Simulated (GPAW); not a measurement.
An input for GPAW 26.7.0 (ZnSe (F-43m)):

```python
import json
import numpy as np
from gpaw.mpi import world
from gpaw.response.g0w0 import G0W0

gw = G0W0('full.gpw',
    filename='gw',
    kpts=[0],
    bands=(7, 11),
    ecut=150,
    nbands=189,
    integrate_gamma='WS',
    ppa=True)
gw.calculate()
res = {mode: {k: v for k, v in r.items() if k != 'sigma_eskwn'}
       for mode, r in gw.all_results.items()}

if world.rank == 0:
    with open('result.json', 'w') as f:
        json.dump(res, f, default=lambda x: x.tolist())
```

```sh
mpirun -n 8 gpaw python run.py
```

The stored states that it reads are on a 4×4×4 mesh. The structure is cubic, space group F-43m (No. 216). The conventional cell has a = 5.668 Å, b = 5.668 Å, c = 5.668 Å, α = 90.00°, β = 90.00°, γ = 90.00°. Zn has 4 Se at 2.45 Å nearest. Nearest to Se lie 4 Zn at 2.45 Å. Farther neighbours and most contacts between anions are not listed.

How long will it take on 8 MPI ranks of AMD EPYC 7R43, shared host, and how much memory?

It took 44 s; on shared hardware allow 22 s to 88 s. Peak host memory was 2.4 GiB.

The screening grows as filled bands × empty bands × pairs of k points, times the square of the screening basis for the matrix.

[Paths, hosts, dates, memory and timing lines, banners, echoed tables and standing remarks are left out of the program output.]

[Logs are printed without paths, hosts, clocks, repeated set-up lines and the standing remarks that a program may print on its own settings, such as how far it seeks lower states.]

[Runs of the session that timed out or met a known fault of the program may be left out.]

[Hosts, paths, dates, database ids (printed as entryN), source tags and the programs' standing remarks are cut or masked in the printed files.]
